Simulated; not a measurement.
# The antisite C_Zn in CaZnC2O6 (R-3) at charge 0, part 2 of 2

How does the lattice of CaZnC2O6 (R-3) respond to C_Zn at charge 0, and which states lie at the filling edge? The model is a cell of 80 host atoms with 1 Zn taken out and 1 C put in.

Plane-wave PAW DFT, PBEsol; relaxation and single points of a defect supercell.

So far: Set-up; Relaxing the atoms, PBEsol.

### Step 2. Relaxing the atoms, PBEsol (continued)

Level of this step: plane-wave PAW DFT, PBEsol; relaxation of all atoms of a defect supercell.

Step by step (22 of 23):

```csv
step,energy less that of the first step (eV),largest force component (eV/Å)
1,0.0000,5.2116
2,-1.1228,3.2167
3,-2.8416,0.8624
4,-3.1736,1.1439
5,-3.4872,1.3127
6,-3.7102,2.4997
7,-3.9977,1.1391
8,-4.2356,0.6738
9,-4.3654,0.5952
10,-4.4600,0.8790
11,-4.5147,0.7266
13,-4.5601,0.2799
14,-4.4867,0.3094
15,-4.5689,0.2569
16,-4.5735,0.0611
17,-4.5749,0.0338
18,-4.5677,0.1016
19,-4.5755,0.0410
20,-4.5748,0.0583
21,-4.5756,0.0349
22,-4.5752,0.0441
23,-4.5757,0.0120
```

Relaxation steps 12, 14, 18, 20, 22 were tried and not accepted.

The atoms that moved most (Å, from the sites as typed, ahead of the random displacement, the mean shift of all atoms taken out):

```csv
atom,dx,dy,dz,length
O16,0.279,0.161,-0.673,0.747
O20,0.268,-0.011,0.610,0.666
C12,-0.510,-0.297,0.286,0.656
O15,-0.023,-0.284,-0.524,0.596
O29,0.266,-0.305,-0.253,0.477
O19,-0.317,0.290,-0.173,0.464
O17,-0.009,0.009,0.444,0.444
O28,-0.031,0.374,0.209,0.430
```

The largest force component ends at 0.0120 eV/Å, within the tolerance of 0.02 eV/Å. The energy fell by 4.58 eV, counted from the randomly displaced start.

Neighbours of C12 at the end:

```csv
atom,distance (Å)
O19,1.480
O18,1.488
O17,1.574
C34,2.479
C4,2.527
C53,2.558
O29,2.851
O50,2.885
O20,2.910
```

Among the atoms that came to bonding distance: O17–C12 1.57 Å (from 2.10); O18–C12 1.49 Å (from 2.10); O19–C12 1.48 Å (from 2.10).

### Step 3. Levels and charges at this geometry

The relaxed structure is kept and the sampling changed to a 2×2×2 shifted mesh. This run also reports how far each state near the gap is spread.

The sampling is now a 2×2×2 shifted mesh.

Input file q0.point/input.yaml:

```yaml
crystal:
  checkpoint: "../q0.relax.run"
  host: checkpoint
basis:
  ecutwfc: 420
  xc_grid: 2
hamiltonian:
  xc: pbesol
kpoints:
  mp_grid: { grid: [2, 2, 2], shift: [0.5, 0.5, 0.5] }
scf:
  occupations: { method: fermi_dirac, width: 0.01 }
  max_iter: 60
output:
  forces: true
  eigenvalues: true
  charged_corrections:
    epsilon: [3.38, 3.38, 2.61]
    static_epsilon: [10.54, 10.54, 8.61]
    defect_position: [0.25, 0.25, 0.75]
  eigenstates: { localisation: true }
  populations: true
  band_densities: [{ bands: [v1, v1] }, { bands: [c1, c1] }]
  write_density: true
  write_potential: true
  volumetric_format: npy
  elf: true
checkpoint:
  read: "../q0.relax.run"
  write: "../q0.point.run"
  compress: false
  write_wavefunctions: false
  write_every: 100000
```

On the command line:

```console
dft run input.yaml --threads 4 --pin off --max-ram 7536MiB --backend cpu --events-out ev --progress --plain --runs-dir out
```

Numbers of over 12 decimals in the logs are rounded to 6 here.

The program printed:

```text
[...]
crystal.checkpoint: the structure is that of <dir>, a `relax` run, at its step 23: its result, under pbesol at a charge of 0 e; 80 atoms read, 0 with a starting moment; crystal.structure_sha256 for this input is
[...]
Crystal: 80 atoms, lattice volume = 851.613 Å³
Basis set: ecut = 420 eV, 16631 PW (Γ), exchange–correlation on 162×162×162 points (8 copies of the dense FFT grid, shifted against one another)
Bands: 340, of which v1, the nominal top of the filled ones, is band 260 counted from 1 (259 counted from 0)
Symmetry: 1 space group operations
[...]
k-points: 4 of 8 (time reversal used)
[...]
Stability of the state it starts from, as read at its close in the unpolarized treatment: not read negative (Ritz values of 1 − χ₀K, real part plus size of imaginary part, from 1.1 to 1.4, by its mixing steps under no symmetry)
[...]
iter 1 solved again at ethr=5.50e-7 eV; its pass at ethr=3.10e-3 eV (dr2=2.86e-3 eV) is discarded
[...]
SCF iter   7: F=-68453.900846 eV  HF=-68453.900846 eV  |F-HF|=1.16e-10  |Δ(HF+E_count)|=   7.49e-8  Δρ=2.04e-6  dr2=3.46e-8  ethr=1.92e-11  ⟨swp⟩=14.8  Hψ=10290  notcnv=0
SCF 1 converged in 7 iterations: F = -68453.900846 eV  dr2 = 3.46e-8
[...]
SCF converged after 7 iterations
Free energy (F): -68453.900846 eV
[...]
Internal energy: -68453.900846 eV  (E = F + TS)
E sigma→0 (E₀):  -68453.900846 eV
Fermi energy:    8.304175 eV
[...]
--- Forces (eV/Å), atoms counted from 1 ---
  atom   1  Ca    -0.00640957     0.00686247     0.01371873
  atom   2  Zn    -0.00041719     0.00193851    -0.00161527
  [... 1 atom left out ...]
  atom   4  C      0.02905549     0.05254545    -0.01139550
  [... 7 atoms left out ...]
  atom  12  C     -0.00183259     0.04040654    -0.02514556
  [... 2 atoms left out ...]
  atom  15  O     -0.00022379     0.01035779     0.01149709
  atom  16  O     -0.00409681    -0.00361319     0.01570798
  atom  17  O     -0.02131721    -0.03105796    -0.00629006
  atom  18  O      0.00047688    -0.03226349    -0.00774031
  atom  19  O     -0.00009806    -0.05628037     0.03769176
  atom  20  O      0.00620533     0.00750230    -0.02425887
  [... 8 atoms left out ...]
  atom  29  O     -0.01644154     0.01558432     0.02619866
  [... 4 atoms left out ...]
  atom  34  C      0.01320792     0.01331557    -0.00800928
  [... 46 atoms left out ...]
  max |Σ_I F_I| component: 9.80e-5 eV/Å
--- Band table (eV) ---
[...]
[... further k-points left out ...]
--- Löwdin populations: 80 sites ---
  site symbol       q [e]
     0     Ca      8.2935
     1     Zn     10.5037
  [... 1 atom left out ...]
     3      C      3.3264
  [... 7 atoms left out ...]
    11      C      3.8621
  [... 2 atoms left out ...]
    14      O      6.5754
    15      O      6.5757
    16      O      6.3564
    17      O      6.3584
    18      O      6.3183
    19      O      6.5706
  [... 8 atoms left out ...]
    28      O      6.5638
  [... 4 atoms left out ...]
    33      C      3.2925
  [... 46 atoms left out ...]
  spilling = 0.010548 (of n_electrons = 520.000000)
--- Band densities, each state counted as filled ---
  window                                       electrons  max residual (eV)  cut levels
  bands: [v1, v1]                               2.000000             1.4e-9           0
  bands: [c1, c1]                               2.000000             1.1e-4           0
```

Run time: 44 s. Hardware: 4 threads of Intel Xeon 6975P-C (Granite Rapids), shared host; peak memory 5 GiB; 2.8 min of CPU time.

Under PBEsol at a 2×2×2 shifted mesh the largest force component on this structure is 0.06 eV/Å.

States next to the filling edge at the first k-point, on the run's own zero (eigenstates.tsv). The participation number counts the atoms that a state is spread over, of 80; bands count from 0.

```csv
spin,band,energy (eV),occupation,participation,largest share on,share
both,254,5.303,2.00,18.2,O15,0.11
both,255,5.352,2.00,40.8,O76,0.05
both,256,5.400,2.00,30.1,O67,0.06
both,257,5.436,2.00,24.3,O68,0.07
both,258,5.450,2.00,35.4,O45,0.06
both,259,7.032,2.00,2.7,C12,0.60
both,260,9.544,0.00,31.6,C53,0.09
both,261,9.771,0.00,43.7,C53,0.05
both,262,10.102,0.00,15.7,C4,0.16
both,263,10.127,0.00,9.8,C34,0.24
both,264,10.274,0.00,33.1,C4,0.11
```

Under PBEsol at the first k-point of a 2×2×2 shifted mesh, the highest filled state is spread over 3 of 80 atoms, and the lowest empty one, 2.51 eV above it, is spread over 32 of 80 atoms.

Löwdin populations of the atoms near the centre, and their excess over far atoms of the same element, which can also hold differences between inequivalent host sites (the log counts sites from 0):

```csv
atom,distance from the centre (Å),electrons,excess
C12,0.65,3.862,0.556
O19,1.70,6.318,-0.330
O17,1.87,6.356,-0.292
O18,2.04,6.358,-0.290
O15,2.49,6.575,-0.073
O16,2.62,6.576,-0.073
O20,2.63,6.571,-0.078
C34,2.81,3.293,-0.014
```

Smooth density of the highest filled band in the ac plane at fractional y = 0.250, through the centre, with atoms of Zn and O and C within 0.45 Å of it.

Ten steps, logarithmic in the rise over the least value, from '0' (0.0 Å⁻³) to '9' (1.1 Å⁻³), each cell a mean:
```
2000000000000000000000000000000133
6301221000000000000000000000000025
4542122200000000000000000000000001
1575012220000000000000000000000000
0133147886310000000000000000000000
0000036999641000000000000000000000
0000003578753101100000000000000000
0000000245553201330000000000000000
0000000002232200132210000000000000
0000000000011100000110000000000000
0000000000000000000000000000000000
0000000000100000000000000000000000
0000000000000000000000000000000000
0000000000000000000000000000000000
0000000000000000000000000000000000
0000000000000000000000000000000000
0000000000000000000000000000000000
0000000000000000000000000100000000
0000000000000000000000000000000000
0000000000000000000000000000000120
1000000000000000000000000000000011
2100000000000000000000000000000000
0000110000000000000000000000000000
0000110000000000000000000000000111
```
Columns run along a (12.0 Å), rows up along c (12.0 Å). Atoms in or near the plane, at fractional coordinates: Zn at (0.25, 0.25), O at (0.01, 0.37), O at (0.48, 0.15), C at (0.19, 0.79), O at (0.03, 0.88), O at (0.53, 0.66), Zn at (0.75, 0.26), O at (0.54, 0.36), O at (0.97, 0.13), Zn at (0.75, 0.75), O at (0.51, 0.89), O at (0.98, 0.64).

Smooth density of the lowest empty band in the ac plane at fractional y = 0.250, through the centre, with atoms of Zn and O and C within 0.45 Å of it.

Ten steps, logarithmic in the rise over the least value, from '0' (0.00 Å⁻³) to '9' (0.16 Å⁻³), each cell a mean:
```
3322223211111111221111111111123334
6644435542111111233211111112235555
5865775554322211344222221112234553
4997588434322211244222222211223443
2367456534332211112211221221112333
2124422234332211111111121112211222
1111221122322211221111112212221111
1111111111222212233211111222221222
1111111111111111233221111111221122
1111111111111111111111111111111111
1111111111111111111111111111111111
1111111111111111111111111111111111
1111111111111111111111111111111111
2111111111111122211111111111111111
2211111111111122223312222111111112
3321222211111112225631233321111112
1221122222111111112441233343211211
1111122112221111111221243024421221
1111112221222112211111134413542343
4122211122222222321111113455555367
5234322111222222321122222234555566
4356543221111212211122233332334445
2135654322111111111112223444212222
1112343321111111111111112233311222
```
Columns run along a (12.0 Å), rows up along c (12.0 Å). Atoms in or near the plane, at fractional coordinates: Zn at (0.25, 0.25), O at (0.01, 0.37), O at (0.48, 0.15), C at (0.19, 0.79), O at (0.03, 0.88), O at (0.53, 0.66), Zn at (0.75, 0.26), O at (0.54, 0.36), O at (0.97, 0.13), Zn at (0.75, 0.75), O at (0.51, 0.89), O at (0.98, 0.64).

Electrostatic potential energy in the ac plane at fractional y = 0.250, through the centre, with atoms of Zn and O and C within 0.45 Å of it. With pseudopotentials it is smooth inside the atoms' cores, unlike the true potential.

Values in eV, 13 rows by 16 columns, each cell a mean:
```
 -7   6   0   1  10   9   6 -10   0  10  10  10  11  10   8  -1
-29 -20  -9 -16   7  11   9  -7 -33  -3   4   4  10  11   9   3
  8  -1  -2 -29  -2  11  12  11   5   3  -4 -27 -12   9  11  10
 10  11  12  10   8  12  12  -1   0  11   9 -14 -31  -8   4   0
-16  10  12  13  13  13  13   0 -33  -6  11  10   1   0   3 -30
-10   6  11  11   8  12  13  13   5  -1  10  12  11  10  10   6
 11  10  10  11   2   1   9  11  12  11  10  11  11  10   9   9
-12   9   9  11  12   9   5  -7 -13   8   9  10  11  11   8 -19
-26  -7  -2  -9   5  11  10   4 -25 -19  -3 -14   2  11  11   2
 10   9   1 -29 -27   2  10  10   9   5   3 -26 -30   0  10  11
  3  11  11   1 -19 -10  -3 -24   1  11  11   4 -14  -9  -2 -20
-25   4  10  11   8   7   8 -12 -23   6  10  11   9   8   8 -15
  5   2   6  10  10   9  10  11   9   8   9  11  11   9  10  10
```
Columns run along a (12.0 Å; values clipped at the 3rd and 97th percentile), rows up along c (12.0 Å). Atoms in or near the plane, at fractional coordinates: Zn at (0.25, 0.25), O at (0.01, 0.37), O at (0.48, 0.15), C at (0.19, 0.79), O at (0.03, 0.88), O at (0.53, 0.66), Zn at (0.75, 0.26), O at (0.54, 0.36), O at (0.97, 0.13), Zn at (0.75, 0.75), O at (0.51, 0.89), O at (0.98, 0.64).

### Step 4. Outcome

- charge: 0
- total moment: none, the run has no spin polarisation
- energy gained in the first finished relaxation of this state as set up: 4.58 eV, from the randomly displaced start
- largest displacement from the ideal sites: 0.75 Å
- neighbours of C12: O 1.48, O 1.49, O 1.57, C 2.48, C 2.53, C 2.56 Å
- move of C12 off its site: 0.66 Å
- highest filled state at the first k-point: spread over 3 of 80 atoms
- lowest empty state at the first k-point: 2.51 eV above it, spread over 32 of 80 atoms

What this shows: At charge 0 the cell relaxes by 4.58 eV from its start (a figure that depends in part on that start) in its first finished relaxation; after the last one (PBEsol) atoms stand up to 0.75 Å from the ideal sites; at the first k-point the highest filled state is spread over 3 of 80 atoms and the lowest empty one lies 2.51 eV above it. The energy fell by 4.576 eV from the randomly displaced start; against the sites as typed, O16 ends farthest off, by 0.75 Å, once the mean shift is taken out. C12 ends 0.65 Å from where it was put, so the defect's name tells the start alone. Limits: PBEsol makes the gap too small and tends to spread out bound carriers.

[Logs are printed without paths, hosts, clocks, repeated set-up lines and the standing remarks that a program may print on its own settings, such as how far it seeks lower states.]

[Hosts, paths, dates, database ids (printed as entryN), source tags and the programs' standing remarks are cut or masked in the printed files.]

[A defect's name tells the site on which it was built; relaxed atoms can leave that site.]

[For some hosts the program warned that the k-mesh of the response run may be too coarse for force constants and the static dielectric constant; such warnings are not shown here.]
